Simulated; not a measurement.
# Li_Mg-Sb_O in MgO (Fm-3m), charge +1, part 2 of 2

Aim: the structure, spin and electronic states of Li_Mg-Sb_O in MgO (Fm-3m) with charge +1. The model is a cell of 54 host atoms with 1 Mg and 1 O taken out and 1 Li and 1 Sb put in.

Plane-wave PAW DFT, r2SCAN; relaxation and single points of a defect supercell at fixed charge in a uniform background.

So far. Step 2 (Geometry, r2SCAN): Among the atoms that came to bonding distance: O32–Sb28 2.12 Å (from 2.98).

### Step 3. Single point on the relaxed structure

Level of this step: plane-wave PAW DFT, r2SCAN; single point of a charged defect supercell on the structure relaxed with r2SCAN; PAW set soft_1.

Defect states can disperse in a cell of this size, so the energy is taken again at a 2×2×2 shifted mesh, on the relaxed structure. This run also reports how far each state near the gap is spread, and the spin density at the nuclei.

The sampling is now a 2×2×2 shifted mesh.

Contents of qp1_M1.point/input.yaml:

```yaml
crystal:
  checkpoint: "../qp1_M1.relax.run"
  host: checkpoint
total_charge: 1
basis:
  ecutwfc: 500
  xc_grid: 2
hamiltonian:
  xc: r2scan
  pseudopotentials: { kind: paw, paw: { folder: soft_1 } }
kpoints:
  mp_grid: { grid: [2, 2, 2], shift: [0.5, 0.5, 0.5] }
magnetization:
  spin_polarized: true
  initial_magnetization: 1
  spin_locking: { lock_magnetization: hard }
scf:
  occupations: { method: fermi_dirac, width: 0.01 }
  max_iter: 100
output:
  forces: true
  eigenvalues: true
  charged_corrections:
    epsilon: 3.24
    static_epsilon: 10.37
    defect_position: [0.583333, 0.583333, 0.416667]
  eigenstates: { localisation: true }
  populations: true
  efg: {}
checkpoint:
  read: "../qp1_M1.relax.run"
  write: "../qp1_M1.point.run"
  compress: false
  write_wavefunctions: false
  write_every: 100000
```

Run with:

```sh
$ dft run input.yaml --threads 4 --pin off --max-ram 7536MiB --backend cpu --events-out ev --progress --plain --runs-dir out
```

Numbers of over 12 decimals in the logs are rounded to 6 here.

Output:

```text
[...]
crystal.checkpoint: the structure is that of <dir>, a `relax` run, at its step 16: its result, under r2scan at a charge of 1 e; 54 atoms read, 0 with a starting moment; crystal.structure_sha256 for this input is
Sb: output.efg is read without spin–orbit coupling, which moves field gradients at and beside such atoms by some per cent and up to a factor of two; PAW files take it under magnetization.noncollinear and magnetization.spin_orbit
[...]
Crystal: 54 atoms, lattice volume = 502.776 Å³
Basis set: ecut = 500 eV, 12675 PW (Γ), exchange–correlation on 144×144×144 points (8 copies of the dense FFT grid, shifted against one another)
Bands: 271, of which v1, the nominal top of the filled ones, is band 217 counted from 1 (216 counted from 0)
Symmetry: 1 space group operations
[...]
k-points: 4 of 8 (time reversal used)
[...]
Stability of the state it starts from, as read at its close in the collinear treatment: not read, because the mixer in use, unlike msr1, does not test its closes by its own steps (another_mixer); its run was given moments
Starting moments: Σ|m| = 1 μB on 54 of 54 sites; this step starts from the density that it was given
[...]
SCF iter   9: F=-71661.668842 eV  HF=-71661.668842 eV  |F-HF|=5.50e-9  |Δ(HF+E_count)|=   5.01e-8  Δρ=1.89e-6 (↑1.85e-6 ↓1.89e-6)  dr2=5.58e-8  dr2_τ=5.96e-10  dr2_m=3.74e-10  M=1.000 μB ∫|m|=1.168 μB  ethr=2.31e-11  ⟨swp⟩=8.9  Hψ=8884  notcnv=0
SCF 1 converged in 9 iterations: F = -71661.668842 eV  dr2 = 5.58e-8
[...]
this state was not tested for a lower state beside it, because the mixer in use, unlike msr1, does not test its closes by its own steps (another_mixer; see scf.mixing.algorithm and scf.lower_state_search)
SCF converged after 9 iterations
Magnetization: 1.0000 μB (217.0000 up, 216.0000 down)
Absolute magnetization: 1.1665 μB (∫|ρ↑−ρ↓|, with the PAW one-centre terms)
[...]
Per-site moments (μB) at R_I (Å): [(3.6326998271480177e-7, 0.837309), (0.000769662, 0.855586), (0.000684659, 0.854657), [... 51 left out ...]
Free energy (F): -71661.668842 eV
[...]
Internal energy: -71661.668842 eV  (E = F + TS)
E sigma→0 (E₀):  -71661.668842 eV
Fermi energy:    11.352621 (↑ 11.357159, ↓ 11.267255) eV
[...]
--- Forces (eV/Å), atoms counted from 1 ---
  atom   1  Mg    -0.00318819    -0.00505819     0.00353638
  atom   2  O     -0.00030828     0.00386815    -0.01408338
  [... 25 atoms left out ...]
  atom  28  Sb    -0.07343126    -0.02824924     0.13836027
  [... 3 atoms left out ...]
  atom  32  O      0.02442973     0.02692414    -0.03734355
  atom  33  Mg     0.03178957     0.01598432     0.00962710
  atom  34  O     -0.03678751    -0.00791169    -0.05791807
  atom  35  Mg     0.01728546    -0.04115978    -0.06619827
  [... 8 atoms left out ...]
  atom  44  O      0.13621337     0.04098412    -0.07637960
  atom  45  Mg    -0.00301798     0.03754273     0.01295362
  atom  46  O     -0.00637134    -0.00701618    -0.02148503
  atom  47  Mg    -0.04539977     0.00151654    -0.04292758
  [... 3 atoms left out ...]
  atom  51  Li    -0.04460222    -0.02624928    -0.01715118
  [... 3 atoms left out ...]
  max |Σ_I F_I| component: 7.81e-3 eV/Å
--- PAW observables at the nuclei: V_zz in 10²¹ V/m², potentials from the cell's mean, atoms counted from 1 ---
  [... 54 lines on atoms farther from the defect left out ...]
  atom  28  Sb V_zz =   -97.873927   η = 0.7720   by run symmetry: allowed
            electrostatic potential = -8409.464359 V   contact ρ = 1435321.059836 e/Å³   contact ρ_s (e/Å³): all electrons +1.470101, valence +0.988110
  [... 6 lines on atoms farther from the defect left out ...]
  atom  32  O  V_zz =    +9.838152   η = 0.1278   by run symmetry: allowed
[...]
atom  33  Mg V_zz =    -2.024062   η = 0.8499   by run symmetry: allowed
[...]
atom  34  O  V_zz =    -2.809030   η = 0.1595   by run symmetry: allowed
[...]
atom  35  Mg V_zz =    -0.722593   η = 0.1555   by run symmetry: allowed
[...]
atom  44  O  V_zz =    +3.130931   η = 0.3582   by run symmetry: allowed
[...]
atom  45  Mg V_zz =    -1.697975   η = 0.7410   by run symmetry: allowed
[...]
atom  46  O  V_zz =    -3.631088   η = 0.0728   by run symmetry: allowed
[...]
atom  47  Mg V_zz =    +0.609632   η = 0.7080   by run symmetry: allowed
[...]
atom  51  Li V_zz =    +0.341085   η = 0.3039   by run symmetry: allowed
[...]
--- Charged-cell corrections in eV (Makov–Payne, q = +1.000 e, ε = 3.240 of the electrons, 10.370 with the ions) ---
[...]
E_corr1          = +0.807157  (monopole, q²α_M/2εL)
  F Makov-Payne    = n/a  (the rows are of the electrons' constant alone; dft place-levels tells what screens the charge)
[...]
--- Band table (eV; the first three rows and the last of 8) ---
[...]
[... further k-points left out ...]
--- Löwdin populations: 54 sites ---
  site symbol       q [e]    m [muB]
     0     Mg      8.4216     0.0000
     1      O      7.4156     0.0009
  [... 25 atoms left out ...]
    27     Sb     15.3395     0.6004
  [... 3 atoms left out ...]
    31      O      7.1688     0.0093
    32     Mg      8.4367    -0.0001
    33      O      7.3899     0.0478
    34     Mg      8.4510     0.0235
  [... 8 atoms left out ...]
    43      O      7.3036     0.1573
    44     Mg      8.4464     0.0114
    45      O      7.4012     0.0110
    46     Mg      8.4352    -0.0013
  [... 3 atoms left out ...]
    50     Li      2.3019    -0.0019
  [... 3 atoms left out ...]
  spilling = 0.008485 (of n_electrons = 433.000000)
```

Wall time 2.2 min (4 threads of Intel Xeon Platinum 8259CL at 2.50GHz (Skylake/Cascade Lake), shared host); peak memory 4 GiB.

The column dr2 measures how far the density is from self-consistency, as an energy; F and HF (Harris–Foulkes) agree once it is small.

Under r2SCAN at a 2×2×2 shifted mesh the largest force component on this structure is 0.14 eV/Å, so it isn't at rest in these settings.

From eigenstates.tsv, first k-point; energies on the run's zero. The participation number counts the atoms that a state is spread over, of 54; bands count from 0.

| spin | band | energy (eV) | occupation | participation | largest share on | share |
| --- | --- | --- | --- | --- | --- | --- |
| down | 210 | 7.683 | 1.00 | 23.6 | O2 | 0.08 |
| down | 211 | 7.740 | 1.00 | 18.8 | O54 | 0.10 |
| down | 212 | 7.786 | 1.00 | 18.3 | O48 | 0.13 |
| down | 213 | 7.960 | 1.00 | 18.8 | O4 | 0.12 |
| down | 214 | 7.978 | 1.00 | 23.0 | O46 | 0.08 |
| down | 215 | 10.659 | 1.00 | 6.0 | Sb28 | 0.36 |
| down | 216 | 12.127 | 0.00 | 5.4 | Sb28 | 0.37 |
| down | 217 | 12.321 | 0.00 | 6.0 | Sb28 | 0.34 |
| down | 218 | 14.497 | 0.00 | 52.5 | O24 | 0.02 |
| down | 219 | 16.140 | 0.00 | 40.7 | Mg29 | 0.07 |
| down | 220 | 16.546 | 0.00 | 28.5 | Mg29 | 0.10 |
| up | 211 | 7.704 | 1.00 | 19.4 | O54 | 0.10 |
| up | 212 | 7.743 | 1.00 | 19.5 | O48 | 0.13 |
| up | 213 | 7.944 | 1.00 | 18.4 | O4 | 0.12 |
| up | 214 | 7.961 | 1.00 | 22.4 | O46 | 0.08 |
| up | 215 | 10.470 | 1.00 | 6.0 | Sb28 | 0.36 |
| up | 216 | 10.867 | 1.00 | 5.7 | Sb28 | 0.36 |
| up | 217 | 12.104 | 0.00 | 6.1 | Sb28 | 0.34 |
| up | 218 | 14.483 | 0.00 | 52.4 | O24 | 0.02 |
| up | 219 | 16.093 | 0.00 | 34.4 | Mg29 | 0.09 |
| up | 220 | 16.435 | 0.00 | 30.3 | Mg29 | 0.09 |
| up | 221 | 16.648 | 0.00 | 39.2 | O24 | 0.05 |

Under r2SCAN at the first k-point of a 2×2×2 shifted mesh, the highest filled state is spin up, spread over 6 of 54 atoms, and the lowest empty one, 1.24 eV above it, is spin up, spread over 6 of 54 atoms.

Löwdin populations of the atoms near the centre, and their excess over far atoms of the same element, which can also hold differences between inequivalent host sites (the log counts sites from 0):

| atom | distance from the centre (Å) | electrons | excess |
| --- | --- | --- | --- |
| Sb28 | 0.28 | 15.340 | - |
| Li51 | 1.96 | 2.302 | - |
| O32 | 2.28 | 7.169 | -0.253 |
| O44 | 2.52 | 7.304 | -0.118 |
| Mg47 | 2.53 | 8.435 | 0.004 |
| Mg35 | 2.55 | 8.451 | 0.020 |
| O46 | 2.56 | 7.401 | -0.021 |
| O34 | 2.57 | 7.390 | -0.032 |

The largest moments in the atoms' spheres: O44 0.14, Sb28 0.11, O34 0.04, O16 0.04, O40 0.02, O12 0.01 μB.

Contact couplings A = (2/3) μ0 ge μB gN μN ρs / (2S h), for each element's most abundant magnetic isotope:

| atom | isotope | distance from the centre (Å) | contact spin density (e/Å³) | A (MHz) |
| --- | --- | --- | --- | --- |
| Sb28 | 121Sb | 0.28 | 1.47 | 234.5 |
| O44 | 17O | 2.52 | 1.30 | -116.7 |
| O16 | 17O | 3.22 | 0.417 | -37.5 |
| O34 | 17O | 2.57 | 0.348 | -31.2 |
| Mg35 | 25Mg | 2.55 | 0.584 | -23.7 |
| O40 | 17O | 3.14 | 0.253 | -22.7 |
| Mg45 | 25Mg | 2.65 | 0.505 | -20.5 |
| O12 | 17O | 3.76 | 0.133 | -12.0 |
| O26 | 17O | 3.30 | 0.0873 | -7.8 |
| O30 | 17O | 3.12 | 0.0849 | -7.6 |

From the caveats of place-levels on the r2SCAN run of this state at a 2×2×2 shifted mesh, each cut to its opening words:

- charge +1 (1 μB): its alignment with the host at atomic sites is doubtful: the cell is too small to show whether the defect's potential has decayed: take a larger one
- charge +1 (1 μB): the far atoms show a dipole or second moment of the defect's charge, for which the correction takes or leaves out 1.984 eV: further moments aren't read, and [...]
- charge +1 (1 μB): flagged: stability check not made

### Step 4. Results

```yaml
charge: +1
total_moment: 1.00 μB, locked in the input
energy_gained_in_the_first_finished_relaxation_of_this_state_as_set_up: 10.06 eV, from the randomly displaced start
largest_displacement_from_the_ideal_sites: 1.16 Å
atoms_nearest_to_the_centre: Sb 0.28, Li 1.96, O 2.28, O 2.52, Mg 2.53, Mg 2.55, O 2.56, O 2.57 Å
correction_by_place_levels_image_charge_and_alignment_r2scan: 0.64 eV
highest_filled_state_at_the_first_k_point: spin up, spread over 6 of 54 atoms
lowest_empty_state_at_the_first_k_point: 1.24 eV above it, spin up, spread over 6 of 54 atoms
largest_contact_hyperfine_coupling: 235 MHz (121Sb, Sb28)
```

In words: At charge +1 the cell relaxes by 10.06 eV from its start (a figure that depends in part on that start) in its first finished relaxation; after the last one (r2SCAN) atoms stand up to 1.16 Å from the ideal sites; at the first k-point the highest filled state is spread over 6 of 54 atoms and the lowest empty one lies 1.24 eV above it. place-levels (r2SCAN) holds charge +1 at 1 μB, and puts (+1/0) at 2.69 eV above the valence top, with a gap of 5.68 eV. The energy fell by 10.064 eV from the randomly displaced start; against the sites as typed, Li51 ends farthest off, by 1.16 Å, once the mean shift is taken out. Against a neutral run at the same places, place-levels reads the difference in charge as narrow (1.22 Å where it is widest against the cell, wide from 1.26 Å); the carrier so read can be that of either run. Keep in mind: the images are only 8.9 Å apart; r2SCAN makes the gap too small and tends to spread out bound carriers; spin–orbit coupling, which can matter with heavy atoms, is left out; force components of up to 0.14 eV/Å remain in a run at the final settings.

[Logs are printed without paths, hosts, clocks, repeated set-up lines and the standing remarks that a program may print on its own settings, such as how far it seeks lower states.]

[Hosts, paths, dates, database ids (printed as entryN), source tags and the programs' standing remarks are cut or masked in the printed files.]

[A defect's name tells the site on which it was built; relaxed atoms can leave that site.]

[For some hosts the program warned that the k-mesh of the response run may be too coarse for force constants and the static dielectric constant; such warnings are not shown here.]
